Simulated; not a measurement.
# Direct or indirect: Cs2CdCl4 (I4/mmm)

```xyz
7
Lattice="-2.6300 2.6300 8.4400 2.6300 -2.6300 8.4400 2.6300 2.6300 -8.4400" Properties=species:S:1:pos:R:3 pbc="T T T"
Cs    0.0000    0.0000   10.8538
Cs    0.0000    0.0000    6.0262
Cd    0.0000    0.0000    0.0000
Cl    2.6300    0.0000    0.0000
Cl    0.0000    2.6300    0.0000
Cl    0.0000    0.0000   14.3649
Cl    0.0000    0.0000    2.5151
```

Method: PBE, independent particles, without spin-orbit coupling, line width 0.15 eV (Gaussian). The band structure gives a fundamental gap of 3.39 eV. The spectrum of vertical transitions near the edge:

```json
{"E (eV)": "2.94", "Im ε, E ∥ xy": "0.00", "Im ε, E ∥ z": "0.00"}
{"E (eV)": "3.06", "Im ε, E ∥ xy": "0.00", "Im ε, E ∥ z": "0.00"}
{"E (eV)": "3.18", "Im ε, E ∥ xy": "0.00", "Im ε, E ∥ z": "0.00"}
{"E (eV)": "3.30", "Im ε, E ∥ xy": "0.00", "Im ε, E ∥ z": "0.00"}
{"E (eV)": "3.42", "Im ε, E ∥ xy": "0.00", "Im ε, E ∥ z": "0.00"}
{"E (eV)": "3.54", "Im ε, E ∥ xy": "0.00", "Im ε, E ∥ z": "0.00"}
{"E (eV)": "3.66", "Im ε, E ∥ xy": "0.00", "Im ε, E ∥ z": "0.00"}
{"E (eV)": "3.78", "Im ε, E ∥ xy": "0.01", "Im ε, E ∥ z": "0.00"}
{"E (eV)": "3.90", "Im ε, E ∥ xy": "0.06", "Im ε, E ∥ z": "0.04"}
{"E (eV)": "4.02", "Im ε, E ∥ xy": "0.25", "Im ε, E ∥ z": "0.20"}
{"E (eV)": "4.14", "Im ε, E ∥ xy": "0.53", "Im ε, E ∥ z": "0.46"}
{"E (eV)": "4.26", "Im ε, E ∥ xy": "0.82", "Im ε, E ∥ z": "0.64"}
{"E (eV)": "4.38", "Im ε, E ∥ xy": "1.04", "Im ε, E ∥ z": "0.76"}
{"E (eV)": "4.50", "Im ε, E ∥ xy": "1.19", "Im ε, E ∥ z": "0.83"}
{"E (eV)": "4.62", "Im ε, E ∥ xy": "1.29", "Im ε, E ∥ z": "0.83"}
{"E (eV)": "4.74", "Im ε, E ∥ xy": "1.32", "Im ε, E ∥ z": "0.80"}
{"E (eV)": "4.86", "Im ε, E ∥ xy": "1.29", "Im ε, E ∥ z": "0.76"}
{"E (eV)": "4.98", "Im ε, E ∥ xy": "1.24", "Im ε, E ∥ z": "0.71"}
{"E (eV)": "5.10", "Im ε, E ∥ xy": "1.19", "Im ε, E ∥ z": "0.67"}
{"E (eV)": "5.22", "Im ε, E ∥ xy": "1.14", "Im ε, E ∥ z": "0.65"}
```

Task: Is the gap direct or indirect, and about where do vertical transitions set in?

Result: Indirect, by the band path, whose least direct gap is 3.97 eV. The curves fit this: they stay near zero above 3.39 eV and rise only from about 4.0 eV, though a forbidden direct transition would look alike. Lines are broadened by 0.15 eV, which spreads the edge, and phonons, which would give weak absorption from the fundamental gap up, are left out.

Wall times of the underlying runs (PBE, Cs2CdCl4, 7 atoms, k-mesh 6×6×6, cutoff 420 eV), all on 4 threads of Arm Neoverse V1, shared host:

| run | dense mesh | wall time |
| --- | --- | --- |
| SCF and bands | – | 10 s |
| SCF and optical response | 8×8×8 | 4.2 min |

[Logs are printed without paths, hosts, clocks, repeated set-up lines and the standing remarks that a program may print on its own settings, such as how far it seeks lower states.]
